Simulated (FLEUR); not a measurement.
# GdIn: parallel and opposed starts, part 2 of 2

Aim: find out whether GdIn carries moments, and which collinear order costs least.

FLEUR MaX-R8.1; PBE with U = 6 eV on Gd f; all-electron FLAPW, Dirac cores, scalar-relativistic bands.

So far, largest spin moment in the muffin-tin sphere (μB): step 2 (run 1 (ferro +)) 7.22; step 4 (order 3, typed as antiferro q=(1/2,1/2,1/2) +-) 7.17; step 5 (order 4, typed as antiferro q=(0,1/2,0) +-) 7.30; step 6 (start 5: antiferro q=(0,1/2,1/2) +-) 7.22; step 7 (order 6, typed as antiferro q=(0,0,1/2) +-) 7.27.

## (8) Start 7: no spin polarisation

A spinless run shows what the cell costs with no moments; under a U that can hold a penalty on part-filled orbitals beside the lost exchange.

The k list default-1 (kpts.xml, not shown) is a Γ-centred 8×8×8 mesh.

The input, inp.xml:

```
<?xml version="1.0" encoding="UTF-8" standalone="no"?>
<fleurInput fleurInputVersion="0.39">
   <comment>
      GdIn
   </comment>
   <calculationSetup>
      <cutoffs Kmax="3.6" Gmax="10.8" GmaxXC="10.8" numbands="0"/>
      <scfLoop itmax="120" minDistance="0.0001" maxIterBroyd="15" imix="Anderson" alpha="0.05" precondParam="0.0" spinf="2.0" sdNocoIR="T"/>
      <coreElectrons ctail="T" frcor="F" kcrel="0" coretail_lmax="0"/>
      <xcFunctional name="pbe" relativisticCorrections="F"/>
      <magnetism jspins="1"/>
      <soc l_soc="F" theta="0.0" phi="0.0" spav="F"/>
      <expertModes spex="0" secvar="F"/>
      <geometryOptimization l_f="F" forcealpha="1.0" forcemix="BFGS" epsdisp="0.00001" epsforce="0.00001"/>
      <ldaU l_linMix="F" mixParam="0.05" spinf="1.0"/>
   </calculationSetup>
   <cell>
      <bzIntegration valenceElectrons="31.0" mode="hist" fermiSmearingEnergy="0.00183747">
         <kPointListSelection listName="default-1"/>
         <xi:include xmlns:xi="http://www.w3.org/2001/XInclude" href="kpts.xml"> </xi:include>
      </bzIntegration>
      <xi:include xmlns:xi="http://www.w3.org/2001/XInclude" href="sym.xml"> </xi:include>
      <bulkLattice scale="1.0">
         <bravaisMatrix>
            <row-1>    7.2376510572179997     0.0000000000000000     0.0000000000000000</row-1>
            <row-2>    0.0000000000000000     7.2376510572179997     0.0000000000000000</row-2>
            <row-3>    0.0000000000000000     0.0000000000000000     6.8786030935440001</row-3>
         </bravaisMatrix>
      </bulkLattice>
   </cell>
   <atomSpecies>
      <species name="Gadolinium (Gd)" element="Gd" atomicNumber="64">
         <mtSphere radius="2.8" gridPoints="925" logIncrement="0.014"/>
         <atomicCutoffs lmax="10" lnonsphr="8"/>
         <electronConfig flipSpins="F">
            <coreConfig>(1s1/2) (2s1/2) (2p1/2) (2p3/2) (3s1/2) (3p1/2) (3p3/2) (4s1/2) (3d3/2) (3d5/2) (4p1/2) (4p3/2) (4d3/2) (4d5/2)</coreConfig>
            <valenceConfig>(5s1/2) (5p1/2) (5p3/2) (6s1/2) (4f5/2) (4f7/2) (5d3/2) (5d5/2)</valenceConfig>
            <stateOccupation state="(4f5/2)" spinUp="1.500000" spinDown="1.500000"/>
            <stateOccupation state="(4f7/2)" spinUp="2.000000" spinDown="2.000000"/>
            <stateOccupation state="(5d3/2)" spinUp="0.200000" spinDown="0.200000"/>
            <stateOccupation state="(5d5/2)" spinUp="0.300000" spinDown="0.300000"/>
         </electronConfig>
         <energyParameters s="6" p="6" d="5" f="4"/>
         <ldaU l="3" U="6.0" J="0.0" l_amf="F"/>
         <lo type="SCLO" l="0" n="5" eDeriv="0"/>
         <lo type="SCLO" l="1" n="5" eDeriv="0"/>
      </species>
      <species name="Indium (In)" element="In" atomicNumber="49">
         <mtSphere radius="2.8" gridPoints="925" logIncrement="0.014"/>
         <atomicCutoffs lmax="10" lnonsphr="8"/>
         <electronConfig flipSpins="F">
            <coreConfig>(1s1/2) (2s1/2) (2p1/2) (2p3/2) (3s1/2) (3p1/2) (3p3/2) (4s1/2) (3d3/2) (3d5/2) (4p1/2) (4p3/2)</coreConfig>
            <valenceConfig>(5s1/2) (4d3/2) (4d5/2) (5p1/2) (5p3/2)</valenceConfig>
            <stateOccupation state="(5p1/2)" spinUp="0.166667" spinDown="0.166667"/>
            <stateOccupation state="(5p3/2)" spinUp="0.333333" spinDown="0.333333"/>
         </electronConfig>
         <energyParameters s="5" p="5" d="5" f="4"/>
         <lo type="SCLO" l="2" n="4" eDeriv="0"/>
      </species>
   </atomSpecies>
   <atomGroups>
      <atomGroup species="Gadolinium (Gd)">
         <relPos label="                   1">.0000000000 .0000000000 .0000000000</relPos>
         <force calculate="T" relaxXYZ="TTT"/>
      </atomGroup>
      <atomGroup species="Indium (In)">
         <relPos label="                   2">1.000/2.000 1.000/2.000 1.000/2.000</relPos>
         <force calculate="T" relaxXYZ="TTT"/>
      </atomGroup>
   </atomGroups>
   <output dos="F" band="F" slice="F">
      <bandDOS minEnergy="-.5*Htr" maxEnergy="0.5*Htr" sigma="0.015" storeEVData="T"/>
      <plotting iplot="0" polar="F">
         <plot TwoD="T" vec1="  1.0  0.0  0.0" vec2="  0.0  1.0  0.0" vec3="  0.0  0.0  1.0" zero="  0.0  0.0  0.0" file="plot"/>
      </plotting>
      <moessbauerParams electricFieldGradient="F" isomerShift="F" coreHyperfine="F" valenceHyperfine="F"/>
   </output>
</fleurInput>
```

The input, crystal.txt:

```
GdIn
&input film=F cartesian=F /
3.83000000000  0.00000000000  0.00000000000
0.00000000000  3.83000000000  0.00000000000
0.00000000000  0.00000000000  3.64000000000
1.8897261246
1.0 1.0 1.0

2
64 0.00000000000  0.00000000000  0.00000000000
49 0.50000000000  0.50000000000  0.50000000000

&kpt div1=8 div2=8 div3=8 gamma=T /
```

Launch:

```
OMP_NUM_THREADS=1 inpgen -f crystal.txt > inpgen.log  # inp.xml is then edited as shown
OMP_NUM_THREADS=1 mpirun -n 4 fleur_MPI > fleur.log
```

The job ended after 62 s (4 MPI ranks of Intel Xeon Platinum 8175M at 2.50GHz (Skylake/Cascade Lake), shared host; peak memory 0.26 GiB).

This step gave:

```
free energy                                                       : -467041.1860 eV
program's band gap on this mesh (in a metal only a level spacing) : 7.94e-4 eV
final state                                                       : non-magnetic (no spin polarisation)
```

It lies 12151 meV a seeded atom over the first start.

## (9) The states side by side

Free energies are divided by the number of seeded atoms, so that cells of unlike size compare. Wavevectors q in the names are fractions of the primitive cell's reciprocal vectors.

Orders:

```csv
start,final state,typed order kept,energy over the lowest (meV a seeded atom),largest sphere moment (μB),net moment (μB a primitive cell),mesh matched,CPU time (s)
ferro +,ferromagnetic,yes,35.46,7.218,7.339,yes,195.1
"antiferro q=(1/2,1/2,0) +-",antiferromagnetic,yes,17.29,7.271,0,yes,710.3
"antiferro q=(1/2,1/2,1/2) +-",antiferromagnetic,yes,44.93,7.171,0,yes,608.5
"antiferro q=(0,1/2,0) +-",antiferromagnetic,yes,0,7.304,0,yes,759.1
"antiferro q=(0,1/2,1/2) +-",antiferromagnetic,yes,34.47,7.221,0,yes,719.7
"antiferro q=(0,0,1/2) +-",antiferromagnetic,yes,12.85,7.272,0,yes,436.2
no spin polarisation,non-magnetic,-,12186,0,0,yes,248.7
```

## (10) What came out

- lowest state found: antiferromagnetic (typed antiferro q=(0,1/2,0) +-)
- largest site spin moment: 7.30 μB
- next finished state: antiferromagnetic, 12.9 meV a seeded atom higher
- spinless run over the lowest (under a U no clean measure of the moments): 12186 meV a seeded atom

What this shows: The lowest state found is antiferromagnetic, reached from the start antiferro q=(0,1/2,0) +-, with moments up to 7.30 μB. The next finished state costs 13 meV a seeded atom. Under a U a spinless run can be left with part-filled orbitals, which the U penalises, or fall into a low-spin state, so its energy is no clean measure of what the moments gain. Only 7 starts were tried; other patterns of signs, canted and longer-period orders were not. The f shell is half filled, so the spin-only picture is fair.

[Logs and program files are shortened in this print: banners, set-up blocks, solver, clock and traceback lines can be left out without a mark of their own.]

[Logs are printed without paths, hosts, clocks, repeated set-up lines and the standing remarks that a program may print on its own settings, such as how far it seeks lower states.]

[Hosts, paths, dates, database ids (printed as entryN), source tags and the programs' standing remarks are cut or masked in the printed files.]

[Where a cell is said to come from a database of computed structures, the database is the Materials Project.]
